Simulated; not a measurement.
## The hydrogen on a lattice site H_F in KAsF6 (R-3) at charge +1

One charge state (+1) of a hydrogen on a lattice site in KAsF6 (R-3), run in a cell of 64 host atoms with 1 F taken out and 1 H put in.

Main program and level: unnamed code; plane-wave PAW DFT, PBEsol; relaxation and single points of a defect supercell at fixed charge in a uniform background.

### Step 1. The starting structure

The cell holds 64 atoms: 8 K, 8 As, 47 F and 1 H. Its edges and angles: a = 9.871 Å, b = 9.871 Å, c = 9.871 Å, α = 98.2°, β = 98.2°, γ = 98.2°. It derives from KAsF6 (space group R-3). Nearest the centre at fractional (0.388, 0.361, 0.538): H14 at 0.00 Å, As58 at 1.75 Å, F23 at 2.46 Å, F37 at 2.46 Å, F32 at 2.50 Å, F43 at 2.50 Å, K9 at 2.91 Å, F11 at 2.93 Å. The cell carries charge +1.

As a file:

```xyz
64
Lattice="7.4595 4.3068 4.8216 -7.4595 4.3068 4.8216 0.0000 -8.6135 4.8216" Properties=species:S:1:pos:R:3 pbc="T T T"
K     0.0000    0.0000    3.6162
As    0.0000    0.0000    0.0000
F    -2.4125    1.6239    3.4377
F    -0.2001   -2.9012    3.4377
F    -2.6126   -1.2774    3.7947
F     0.2001    2.9012    3.7947
F     2.4125   -1.6239    3.7947
F     2.6126    1.2774    3.4377
K     0.0000   -4.3068    6.0271
As    0.0000   -4.3068    2.4108
F    -2.4125   -2.6829    5.8485
F    -0.2001   -7.2080    5.8485
F    -2.6126   -5.5841    6.2056
H     0.2001   -1.4055    6.2056
F     2.4125   -5.9306    6.2056
F     2.6126   -3.0294    5.8485
K    -3.7298    2.1534    6.0271
As   -3.7298    2.1534    2.4108
F    -6.1423    3.7773    5.8485
F    -3.9298   -0.7478    5.8485
F    -6.3423    0.8760    6.2056
F    -3.5297    5.0546    6.2056
F    -1.3173    0.5295    6.2056
F    -1.1172    3.4307    5.8485
K    -3.7298   -2.1534    8.4379
As   -3.7298   -2.1534    4.8216
F    -6.1423   -0.5295    8.2594
F    -3.9298   -5.0546    8.2594
F    -6.3423   -3.4307    8.6164
F    -3.5297    0.7478    8.6164
F    -1.3173   -3.7773    8.6164
F    -1.1172   -0.8760    8.2594
K     3.7298    2.1534    6.0271
As    3.7298    2.1534    2.4108
F     1.3173    3.7773    5.8485
F     3.5297   -0.7478    5.8485
F     1.1172    0.8760    6.2056
F     3.9298    5.0546    6.2056
F     6.1423    0.5295    6.2056
F     6.3423    3.4307    5.8485
K     3.7298   -2.1534    8.4379
As    3.7298   -2.1534    4.8216
F     1.3173   -0.5295    8.2594
F     3.5297   -5.0546    8.2594
F     1.1172   -3.4307    8.6164
F     3.9298    0.7478    8.6164
F     6.1423   -3.7773    8.6164
F     6.3423   -0.8760    8.2594
K     0.0000    4.3068    8.4379
As    0.0000    4.3068    4.8216
F    -2.4125    5.9306    8.2594
F    -0.2001    1.4055    8.2594
F    -2.6126    3.0294    8.6164
F     0.2001    7.2080    8.6164
F     2.4125    2.6829    8.6164
F     2.6126    5.5841    8.2594
K     0.0000    0.0000   10.8487
As    0.0000    0.0000    7.2325
F    -2.4125    1.6239   10.6702
F    -0.2001   -2.9012   10.6702
F    -2.6126   -1.2774   11.0272
F     0.2001    2.9012   11.0272
F     2.4125   -1.6239   11.0272
F     2.6126    1.2774   10.6702
```

Known beforehand: the electronic dielectric constant, (1.98, 1.98, 2.03), and the static one, (8.00, 8.00, 5.61), from a response run on this crystal (DFPT, PBEsol) at that run's own cell.

The cell's shortest repeat is 9.9 Å.

Spin is on, and the cell's moment is fixed at 1 μB.

### Step 2. Relaxation, PBEsol

Each atom starts 0.05 Å or so off its site in a random direction. Forces are taken at one point at (¼, ¼, ¼). The cell holds 1 electron fewer than the neutral one, with a uniform background that keeps it neutral on the whole. The electron count is odd, so at least one spin is unpaired; this run locks the moment at 1 μB.

The input, qp1_M1.relax/input.yaml:

```yaml
crystal:
  lattice:
    - [3.72977323, 2.15338558, 2.41082324]
    - [-3.72977323, 2.15338558, 2.41082324]
    - [0.0, -4.30677116, 2.41082324]
  atoms:
    - { symbol: K, position: [0.5, 0.5, 0.5] }
    - { symbol: As, position: [0.0, 0.0, 0.0] }
    - { symbol: F, position: [0.27758829, 0.92441315, 0.22395147] }
    - { symbol: F, position: [0.22395147, 0.27758829, 0.92441315] }
    - { symbol: F, position: [0.07558685, 0.77604853, 0.72241171] }
    - { symbol: F, position: [0.77604853, 0.72241171, 0.07558685] }
    - { symbol: F, position: [0.72241171, 0.07558685, 0.77604853] }
    - { symbol: F, position: [0.92441315, 0.22395147, 0.27758829] }
  supercell: [2, 2, 2]
  defects: [{ substitution: { at: 13, symbol: H } }]
total_charge: 1
basis:
  ecutwfc: 420
  xc_grid: 2
hamiltonian:
  xc: pbesol
kpoints:
  mp_grid: { grid: [1, 1, 1], shift: [0.25, 0.25, 0.25] }
magnetization:
  spin_polarized: true
  initial_magnetization: 1
  spin_locking: { lock_magnetization: hard }
scf:
  occupations: { method: fixed }
  max_iter: 100
output:
  forces: true
  charged_corrections: { epsilon: [1.98, 1.98, 2.03], static_epsilon: [8.0, 8.0, 5.61] }
relax:
  f_tol: 0.02
  max_steps: 80
  random_displacement: { amplitude: 0.05, seed: 3881 }
checkpoint:
  write: "../qp1_M1.relax.run"
  compress: false
  write_wavefunctions: true
  write_every: 100000
```

Launch:

```bash
dft run input.yaml --threads 4 --pin off --max-ram 7536MiB --backend cpu --events-out ev --progress --plain --runs-dir out
```

Numbers of over 12 decimals in the logs are rounded to 6 here.

The log of the run:

```text
[... repeated set-up lines and file paths are left out, and long positions are rounded to six places ...]
Engine: dft, aarch64-unknown-linux-gnu
Pseudopotentials: kind: paw
Pseudopotential: K, paw, valence charge 9, recommended cutoff 420 eV (normal), K.paw
Pseudopotential: As, paw, valence charge 15, recommended cutoff 420 eV (normal), As.paw
Pseudopotential: F, paw, valence charge 7, recommended cutoff 420 eV (normal), F.paw
Pseudopotential: H, paw, valence charge 1, recommended cutoff 420 eV (normal), H.paw
Functional definition: PBEsol
  exchange = pbesol_x
  correlation = pbesol_c
Crystal: 64 atoms, lattice volume = 929.417 Å³
Basis set: ecut = 420 eV, 18215 PW (Γ), exchange–correlation on 144×144×144 points (8 copies of the dense FFT grid, shifted against one another)
Bands: 325, of which v1, the nominal top of the filled ones, is band 261 counted from 1 (260 counted from 0)
Symmetry: 1 space group operations
k-points: 1
Non-local potential: K, projectors of the file, l = 0: 3, l = 1: 2, l = 2: 2
Non-local potential: As, projectors of the file, l = 0: 2, l = 1: 2, l = 2: 3, l = 3: 1
Non-local potential: F, projectors of the file, l = 0: 2, l = 1: 2, l = 2: 1
Non-local potential: H, projectors of the file, l = 0: 2, l = 1: 1
PAW form: soft (Blöchl's): semilocal exchange-correlation on the pseudo side does not see the compensation charge
PAW frozen core: K, regenerated for the run's functional, and the local potential with it (the file was generated under x = pbe(κ = 0.804, μ = 0.219515), c = pbe(β = 0.066725))
PAW frozen core: As, regenerated for the run's functional, and the local potential with it (the file was generated under x = pbe(κ = 0.804, μ = 0.219515), c = pbe(β = 0.066725))
PAW frozen core: F, regenerated for the run's functional, and the local potential with it (the file was generated under x = pbe(κ = 0.804, μ = 0.219515), c = pbe(β = 0.066725))
PAW one-centre angular grid: K, 110 points (default); XC on 64 Gauss nodes
PAW one-centre angular grid: As, 590 points (default); XC on 64 Gauss nodes
PAW one-centre angular grid: F, 110 points (default); XC on 64 Gauss nodes
PAW one-centre angular grid: H, 110 points (default); XC on 64 Gauss nodes
Initial density: superposition of atomic densities (chi_scale 0.1, normalization cell, long waves kept (reshape's long-wave potential 0.25 eV rms))
Starting moments: Σ|m| = 1 μB on 64 of 64 sites
Initial wavefunctions: pseudopotential atomic-orbital guess
Functional: x = pbesol(κ = 0.804, μ = 0.123457), c = pbesol(β = 0.046)
SCF iter   1: F=—  HF=-88323.057538 eV  |F-HF|=—  |Δ(HF+E_count)|=         —  Δρ=4.82e-2 (↑4.68e-2 ↓4.82e-2)  dr2=6.73e1  dr2_m=1.18e-1  M=1.000 μB ∫|m|=1.061 μB  β_m=0.30  ethr=3.10e-3  ⟨swp⟩=4.0  Hψ=2346  notcnv=0  defer=118
preconditioner: auto → Resta (q_TF=auto, 2.477 Å⁻¹)  ε∞=3.4  [insulator: Δε(μ)=0.092 eV  Ē_g=16.295 eV  n_scr=230 (ndim 8)  ℏωp=25.1 eV  f_vac=0.117  ε∞_Penn≈3.4]
spin=Collinear: Resta preconditioning applied to the charge; magnetization (m = ρ↑ − ρ↓) channel mixes plain (no charge-response kernel on spin).
SCF iter   2: F=—  HF=-88305.804599 eV  |F-HF|=—  |Δ(HF+E_count)|=    1.73e1  Δρ=2.94e-2 (↑2.84e-2 ↓2.94e-2)  dr2=2.85e1  dr2_m=8.25e-2  M=1.000 μB ∫|m|=1.063 μB  β_m=0.51  ethr=3.10e-3  ⟨swp⟩=3.0  Hψ=1157  notcnv=0  defer=125
SCF iter   3: F=—  HF=-88293.582289 eV  |F-HF|=—  |Δ(HF+E_count)|=    1.22e1  Δρ=1.76e-2 (↑1.03e-2 ↓1.76e-2)  dr2=6.70e0  dr2_m=3.74e-1  M=1.000 μB ∫|m|=1.151 μB  β_m=0.54  ethr=3.10e-3  ⟨swp⟩=3.0  Hψ=1156  notcnv=0  defer=122
SCF iter   4: F=—  HF=-88291.897007 eV  |F-HF|=—  |Δ(HF+E_count)|=    1.69e0  Δρ=1.51e-2 (↑5.42e-3 ↓1.51e-2)  dr2=4.41e0  dr2_m=4.14e-1  M=1.000 μB ∫|m|=1.182 μB  β_m=0.54  ethr=1.29e-3  ⟨swp⟩=3.0  Hψ=932  notcnv=0  defer=119
SCF iter   5: F=—  HF=-88291.540019 eV  |F-HF|=—  |Δ(HF+E_count)|=   3.57e-1  Δρ=1.03e-2 (↑4.04e-3 ↓1.03e-2)  dr2=2.16e0  dr2_m=1.74e-1  M=1.000 μB ∫|m|=1.133 μB  β_m=0.52  ethr=8.47e-4  ⟨swp⟩=2.0  Hψ=971  notcnv=0  defer=121
SCF iter   6: F=—  HF=-88291.250724 eV  |F-HF|=—  |Δ(HF+E_count)|=   2.89e-1  Δρ=7.47e-3 (↑1.78e-3 ↓7.47e-3)  dr2=1.16e0  dr2_m=1.10e-1  M=1.000 μB ∫|m|=1.116 μB  β_m=0.64  ethr=4.14e-4  ⟨swp⟩=2.5  Hψ=809  notcnv=0  defer=125
SCF iter   7: F=—  HF=-88291.264118 eV  |F-HF|=—  |Δ(HF+E_count)|=   1.34e-2  Δρ=1.50e-2 (↑9.05e-4 ↓1.50e-2)  dr2=3.03e0  dr2_m=4.81e-1  M=1.000 μB ∫|m|=1.201 μB  β_m=0.79  ethr=2.23e-4  ⟨swp⟩=3.0  Hψ=811  notcnv=0  defer=125  recentre
SCF iter   8: F=—  HF=-88291.167804 eV  |F-HF|=—  |Δ(HF+E_count)|=   9.63e-2  Δρ=5.40e-3 (↑1.47e-3 ↓5.40e-3)  dr2=5.37e-1  dr2_m=4.75e-2  M=1.000 μB ∫|m|=1.093 μB  β_m=0.71  ethr=2.23e-4  ⟨swp⟩=2.0  Hψ=700  notcnv=0  defer=115
SCF iter   9: F=—  HF=-88291.221844 eV  |F-HF|=—  |Δ(HF+E_count)|=   5.40e-2  Δρ=1.25e-2 (↑5.95e-4 ↓1.25e-2)  dr2=2.22e0  dr2_m=3.27e-1  M=1.000 μB ∫|m|=1.189 μB  β_m=0.77  ethr=1.03e-4  ⟨swp⟩=3.0  Hψ=880  notcnv=0  defer=125  recentre
SCF iter  10: F=—  HF=-88291.168451 eV  |F-HF|=—  |Δ(HF+E_count)|=   5.34e-2  Δρ=1.02e-2 (↑8.08e-4 ↓1.02e-2)  dr2=1.65e0  dr2_m=2.13e-1  M=1.000 μB ∫|m|=1.169 μB  β_m=0.81  ethr=1.03e-4  ⟨swp⟩=2.0  Hψ=699  notcnv=0  defer=118
SCF iter  11: F=—  HF=-88291.238375 eV  |F-HF|=—  |Δ(HF+E_count)|=   6.99e-2  Δρ=2.05e-2 (↑1.78e-3 ↓2.05e-2)  dr2=5.13e0  dr2_m=8.30e-1  M=1.000 μB ∫|m|=1.201 μB  β_m=0.52  ethr=1.03e-4  ⟨swp⟩=2.5  Hψ=920  notcnv=0  defer=125  recentre
SCF iter  12: F=—  HF=-88291.130861 eV  |F-HF|=—  |Δ(HF+E_count)|=   1.08e-1  Δρ=5.86e-3 (↑5.36e-4 ↓5.86e-3)  dr2=6.52e-1  dr2_m=7.15e-2  M=1.000 μB ∫|m|=1.097 μB  β_m=0.51  ethr=1.03e-4  ⟨swp⟩=2.0  Hψ=963  notcnv=0  defer=125
SCF iter  13: F=—  HF=-88291.145035 eV  |F-HF|=—  |Δ(HF+E_count)|=   1.42e-2  Δρ=9.56e-3 (↑3.75e-4 ↓9.56e-3)  dr2=1.65e0  dr2_m=1.92e-1  M=1.000 μB ∫|m|=1.162 μB  β_m=0.32  ethr=1.03e-4  ⟨swp⟩=1.5  Hψ=619  notcnv=0  defer=118  recentre
SCF iter  14: F=—  HF=-88291.117414 eV  |F-HF|=—  |Δ(HF+E_count)|=   2.76e-2  Δρ=4.03e-3 (↑2.36e-4 ↓4.03e-3)  dr2=3.02e-1  dr2_m=3.41e-2  M=1.000 μB ∫|m|=1.083 μB  β_m=0.31  ethr=1.03e-4  ⟨swp⟩=1.0  Hψ=538  notcnv=0  defer=114
SCF iter  15: F=—  HF=-88291.117571 eV  |F-HF|=—  |Δ(HF+E_count)|=   1.57e-4  Δρ=5.67e-3 (↑1.75e-4 ↓5.67e-3)  dr2=6.66e-1  dr2_m=6.91e-2  M=1.000 μB ∫|m|=1.112 μB  β_m=0.54  ethr=5.80e-5  ⟨swp⟩=1.5  Hψ=539  notcnv=0  defer=112
SCF iter  16: F=—  HF=-88291.118996 eV  |F-HF|=—  |Δ(HF+E_count)|=   1.43e-3  Δρ=3.49e-3 (↑4.39e-4 ↓3.49e-3)  dr2=2.09e-1  dr2_m=2.40e-2  M=1.000 μB ∫|m|=1.081 μB  β_m=0.48  ethr=5.80e-5  ⟨swp⟩=2.0  Hψ=619  notcnv=0  defer=119
[...]
relax step  24: F+E_penalty+E_count = -88294.74374925 eV  Δ(F+E_penalty+E_count) = -1.014e-2 eV  max|allowed force component| = 3.313e-1 eV/Å  Δτ_max = 0.0788 Å  (6 SCF iters, dr2 threshold 1.00e-4 eV, accepted)
relax step  25: F+E_penalty+E_count = -88294.74536024 eV  Δ(F+E_penalty+E_count) = -1.611e-3 eV  max|allowed force component| = 2.279e-1 eV/Å  Δτ_max = 0.0771 Å  (6 SCF iters, dr2 threshold 2.35e-5 eV, accepted)
relax step  26: F+E_penalty+E_count = -88294.74329273 eV  Δ(F+E_penalty+E_count) = +2.068e-3 eV  max|allowed force component| = 2.336e-1 eV/Å  Δτ_max = 0.0872 Å  (7 SCF iters, dr2 threshold 1.11e-5 eV, rejected (line search))
relax step  27: F+E_penalty+E_count = -88294.75593673 eV  Δ(F+E_penalty+E_count) = -1.058e-2 eV  max|allowed force component| = 3.108e-2 eV/Å  Δτ_max = 0.0436 Å  (9 SCF iters, accepted)
relax step  28: F+E_penalty+E_count = -88294.75689901 eV  Δ(F+E_penalty+E_count) = -9.623e-4 eV  max|allowed force component| = 2.783e-2 eV/Å  Δτ_max = 0.0228 Å  (8 SCF iters, accepted)
relax step  29: F+E_penalty+E_count = -88294.75757131 eV  Δ(F+E_penalty+E_count) = -6.723e-4 eV  max|allowed force component| = 2.184e-2 eV/Å  Δτ_max = 0.0145 Å  (7 SCF iters, accepted)
relax step  30: F+E_penalty+E_count = -88294.75830749 eV  Δ(F+E_penalty+E_count) = -7.362e-4 eV  max|allowed force component| = 3.349e-2 eV/Å  Δτ_max = 0.0335 Å  (7 SCF iters, accepted)
relax step  31: F+E_penalty+E_count = -88294.75872824 eV  Δ(F+E_penalty+E_count) = -4.207e-4 eV  max|allowed force component| = 3.072e-2 eV/Å  Δτ_max = 0.0291 Å  (6 SCF iters, dr2 threshold 6.91e-7 eV, accepted)
relax step  32: F+E_penalty+E_count = -88294.75898139 eV  Δ(F+E_penalty+E_count) = -2.532e-4 eV  max|allowed force component| = 2.710e-2 eV/Å  Δτ_max = 0.0126 Å  (6 SCF iters, dr2 threshold 7.94e-7 eV, accepted)
relax step  33: F+E_penalty+E_count = -88294.75909163 eV  Δ(F+E_penalty+E_count) = -1.102e-4 eV  max|allowed force component| = 6.211e-3 eV/Å  Δτ_max = 0.0062 Å  (5 SCF iters, dr2 threshold 5.72e-7 eV, accepted)
iter 1 solved again at ethr=7.52e-11 eV; its pass at ethr=3.10e-3 eV (dr2=3.92e-7 eV) is discarded
SCF iter   1: F=—  HF=-88294.759092 eV  |F-HF|=—  |Δ(HF+E_count)|=         —  Δρ=3.67e-6 (↑3.49e-6 ↓3.67e-6)  dr2=3.92e-7  dr2_m=1.75e-9  M=1.000 μB ∫|m|=1.086 μB  β_m=0.30  ethr=7.52e-11  ⟨swp⟩=1.0  Hψ=1590  notcnv=0  defer=112
SCF iter   2: F=—  HF=-88294.759092 eV  |F-HF|=—  |Δ(HF+E_count)|=   4.37e-9  Δρ=1.99e-6 (↑1.99e-6 ↓1.99e-6)  dr2=1.58e-7  dr2_m=6.60e-10  M=1.000 μB ∫|m|=1.086 μB  β_m=0.47  ethr=7.52e-11  ⟨swp⟩=2.0  Hψ=894  notcnv=0  defer=112
SCF iter   3: F=-88294.759092 eV  HF=-88294.759092 eV  |F-HF|=1.87e-8  |Δ(HF+E_count)|=   4.62e-8  Δρ=9.60e-7 (↑9.60e-7 ↓9.44e-7)  dr2=4.68e-8  dr2_m=1.35e-10  M=1.000 μB ∫|m|=1.086 μB  ethr=1.92e-11  ⟨swp⟩=3.0  Hψ=1661  notcnv=0
SCF 34 converged in 3 iterations: F = -88294.759092 eV  dr2 = 4.68e-8
relax step  34: F+E_penalty+E_count = -88294.75909176 eV  Δ(F+E_penalty+E_count) = -1.356e-7 eV  max|allowed force component| = 6.200e-3 eV/Å  Δτ_max = 0.0000 Å  (3 SCF iters, accepted)
NSCF: frozen V_eff on 1 k-points
the band table was solved once a step of the walk had ended and its energy, with any forces and stress, was formed, with the checks that follow a solve (2684 applications of the Hamiltonian). They found nothing against the state; [...]
SCF converged after 3 iterations
Magnetization: 1.0000 μB (261.0000 up, 260.0000 down)
Absolute magnetization: 1.0673 μB (∫|ρ↑−ρ↓|, with the PAW one-centre terms)
Spin contamination: 0.0015 ħ² per cell (⟨S²⟩ above its minimum at these occupations)
Per-site moments (μB) at R_I (Å): [(0.000297315, 1.078501), (1.7518184171459047e-6, 0.720441), (1.9776121633068345e-5, 0.720719), [... 61 left out ...]
Free energy (F): -88294.759092 eV
Harris-Foulkes:  -88294.759092 eV  (|F-HF|=1.87e-8)
Internal energy: -88294.759092 eV  (E = F + TS)
E sigma→0 (E₀):  -88294.759092 eV
Fermi energy:    2.026912 (↑ 2.026912, ↓ 0.516102) eV
--- Per-component energies (eV) ---
  E_band       = -5979.634517
  E_kinetic    = 12542.444504
  E_local      = -58873.687007  (includes V_loc(G=0)·N_el)
  E_nonlocal   = -1706.153366
  E_hartree    = 25165.917955
  E_xc         = -5365.272664
  E_vxc        = -6676.523522  (∫ρ·V_xc dr)
  E_paw        = -29611.758467  (= ΣΔE_a)
  E_vpaw       = -1597.644978  (= ΣTr[D̂ρ^β])
  E_aug_tail   = 0.094446  (compensation charges beyond the density's cutoff)
  E_ewald      = -30456.933807
  E_core_change = 10.589315  (= ΣΔE_core)
  E_smearing   = -0.000000  (= −TS)
  E_closure    = -0.000000  (closes the sum)
  E_deformation_potential = 10.935691  (in the stress; not in F)
  Σ components = -88294.759092   (vs F -88294.759092, Δ=0.00e0)
--- Forces (eV/Å), atoms counted from 1 ---
  atom   1  K      0.00022445     0.00056767    -0.00123470
  atom   2  As     0.00182711    -0.00127320     0.00580140
  [... 6 atoms left out ...]
  atom   9  K      0.00021690    -0.00043481     0.00070647
  [... 1 atom left out ...]
  atom  11  F     -0.00128760    -0.00002404    -0.00184904
  [... 2 atoms left out ...]
  atom  14  H     -0.00223933    -0.00039409    -0.00096824
  [... 1 atom left out ...]
  atom  16  F      0.00320209     0.00005231    -0.00212488
  [... 6 atoms left out ...]
  atom  23  F     -0.00246960     0.00086746     0.00001954
  [... 8 atoms left out ...]
  atom  32  F     -0.00071729     0.00072586    -0.00118588
  [... 4 atoms left out ...]
  atom  37  F      0.00033721     0.00056495    -0.00102397
  [... 5 atoms left out ...]
  atom  43  F     -0.00070499     0.00280662     0.00152275
  [... 14 atoms left out ...]
  atom  58  As     0.00440523    -0.00452034     0.00201933
  [... 6 atoms left out ...]
  max |Σ_I F_I| component: 1.61e-4 eV/Å
--- Charged-cell corrections in eV (Makov–Payne, q = +1.000 e, ε = [8.000, 8.000, 5.610]) ---
  F (periodic)     = -88294.759092  (uncorrected; the corrections below are reported, never added to it)
  E_corr1          = +0.294588  (monopole, q²α_M/2ε̄L, of the cell on which ε is isotropic)
  F Makov-Payne    = -88294.464504  (F + E_corr1; no measured alignment; for a localised charge, not one spread in a band: unchecked)
  no potential alignment in this run, which stands beside a crystal: run the host's input off dft write-host-input, and read the two finished runs by dft place-levels (neither reads a slab, a wire or a sheet, whose cell leaves a vacuum)
--- Band table (eV) ---
  k-point 0 ↑: bands = ["-34.9232", "-34.8987", "-34.7744", "-34.7695", [... 317 left out ...] "13.3116", "13.3381", "13.4058", "13.4459"]
  k-point 0 ↓: bands = ["-34.9231", "-34.8987", "-34.7744", "-34.7695", [... 317 left out ...] "13.3174", "13.3437", "13.4141", "13.4499"]
--- Relaxed structure (34 steps of the walk, 31 accepted, 0 SCFs on fresh bases) ---
  F+E_penalty+E_count = -88294.75909176 eV   max|allowed force component| = 6.200e-3 eV/Å
  atoms:
    - { symbol: K, position: [0.224719, 0.235868, 0.223505] }
    - { symbol: As, position: [-0.009237, -0.010540, -0.006052] }
    [... 6 atoms left out ...]
    - { symbol: K, position: [0.236042, 0.239697, 0.767028] }
    [... 1 atom left out ...]
    - { symbol: F, position: [0.161477, 0.463935, 0.601680] }
    [... 2 atoms left out ...]
    - { symbol: H, position: [0.537606, 0.297442, 0.602194] }
    [... 1 atom left out ...]
    - { symbol: F, position: [0.462339, 0.168901, 0.603819] }
    [... 6 atoms left out ...]
    - { symbol: F, position: [0.366945, 0.620256, 0.402967] }
    [... 8 atoms left out ...]
    - { symbol: F, position: [0.477251, 0.636837, 0.661426] }
    [... 4 atoms left out ...]
    - { symbol: F, position: [0.457460, 0.388569, 0.354244] }
    [... 5 atoms left out ...]
    - { symbol: F, position: [0.596018, 0.391996, 0.610402] }
    [... 14 atoms left out ...]
    - { symbol: As, position: [0.468407, 0.526295, 0.497628] }
    [... 6 atoms left out ...]
```

Elapsed: 15 min, on 4 threads of Arm Neoverse V2, shared host; peak memory 3.3 GiB.

The steps of the relaxation (22 of 34):

| step | energy less that of the first step (eV) | largest force component (eV/Å) |
| --- | --- | --- |
| 1 | 0.0000 | 2.5613 |
| 3 | -1.2138 | 0.7688 |
| 4 | -1.2993 | 0.7642 |
| 6 | -1.5647 | 0.4376 |
| 7 | -1.7082 | 0.6103 |
| 9 | -2.2167 | 1.4745 |
| 10 | -1.7858 | 8.1669 |
| 12 | -2.5272 | 0.3614 |
| 14 | -2.6520 | 0.3099 |
| 15 | -2.7571 | 0.4536 |
| 17 | -3.0695 | 0.3914 |
| 18 | -3.2265 | 0.7211 |
| 20 | -3.5291 | 0.4488 |
| 21 | -3.6139 | 0.4083 |
| 23 | -3.6215 | 0.7167 |
| 25 | -3.6332 | 0.2279 |
| 26 | -3.6311 | 0.2336 |
| 28 | -3.6447 | 0.0278 |
| 29 | -3.6454 | 0.0218 |
| 31 | -3.6466 | 0.0307 |
| 32 | -3.6468 | 0.0271 |
| 34 | -3.6469 | 0.0062 |

Relaxation steps 10, 22, 26 were tried and not accepted.

The atoms that moved most (Å, from the sites as typed, ahead of the random displacement, the mean shift of all atoms taken out):

| atom | dx | dy | dz | length |
| --- | --- | --- | --- | --- |
| H14 | 1.587 | -0.184 | 0.728 | 1.756 |
| F23 | -0.576 | 0.253 | 0.501 | 0.804 |
| F37 | -0.607 | -0.282 | -0.415 | 0.788 |
| F43 | 0.201 | -0.472 | -0.549 | 0.751 |
| F16 | -0.428 | 0.548 | 0.110 | 0.704 |
| F30 | -0.335 | 0.040 | 0.369 | 0.500 |
| F59 | -0.367 | 0.224 | 0.243 | 0.494 |
| As58 | -0.436 | -0.001 | -0.034 | 0.437 |

The largest force component ends at 0.0062 eV/Å, within the tolerance of 0.02 eV/Å. The energy fell by 3.65 eV, counted from the randomly displaced start.

Neighbours of H14 at the end:

| atom | distance (Å) |
| --- | --- |
| F43 | 1.011 |
| F16 | 1.380 |
| F36 | 2.400 |
| F45 | 2.640 |
| As58 | 2.745 |
| As42 | 2.762 |
| F37 | 2.776 |
| K41 | 2.912 |

Among the bonds that opened: As58–H14 1.75 to 2.75 Å.

Among the atoms that came to bonding distance: F16–H14 1.38 Å (from 2.93); F43–H14 1.01 Å (from 2.50).

(Part 1 of 2 ends here.)

[Logs are printed without paths, hosts, clocks, repeated set-up lines and the standing remarks that a program may print on its own settings, such as how far it seeks lower states.]

[Hosts, paths, dates, database ids (printed as entryN), source tags and the programs' standing remarks are cut or masked in the printed files.]

[A defect's name tells the site on which it was built; relaxed atoms can leave that site.]

[For some hosts the program warned that the k-mesh of the response run may be too coarse for force constants and the static dielectric constant; such warnings are not shown here.]
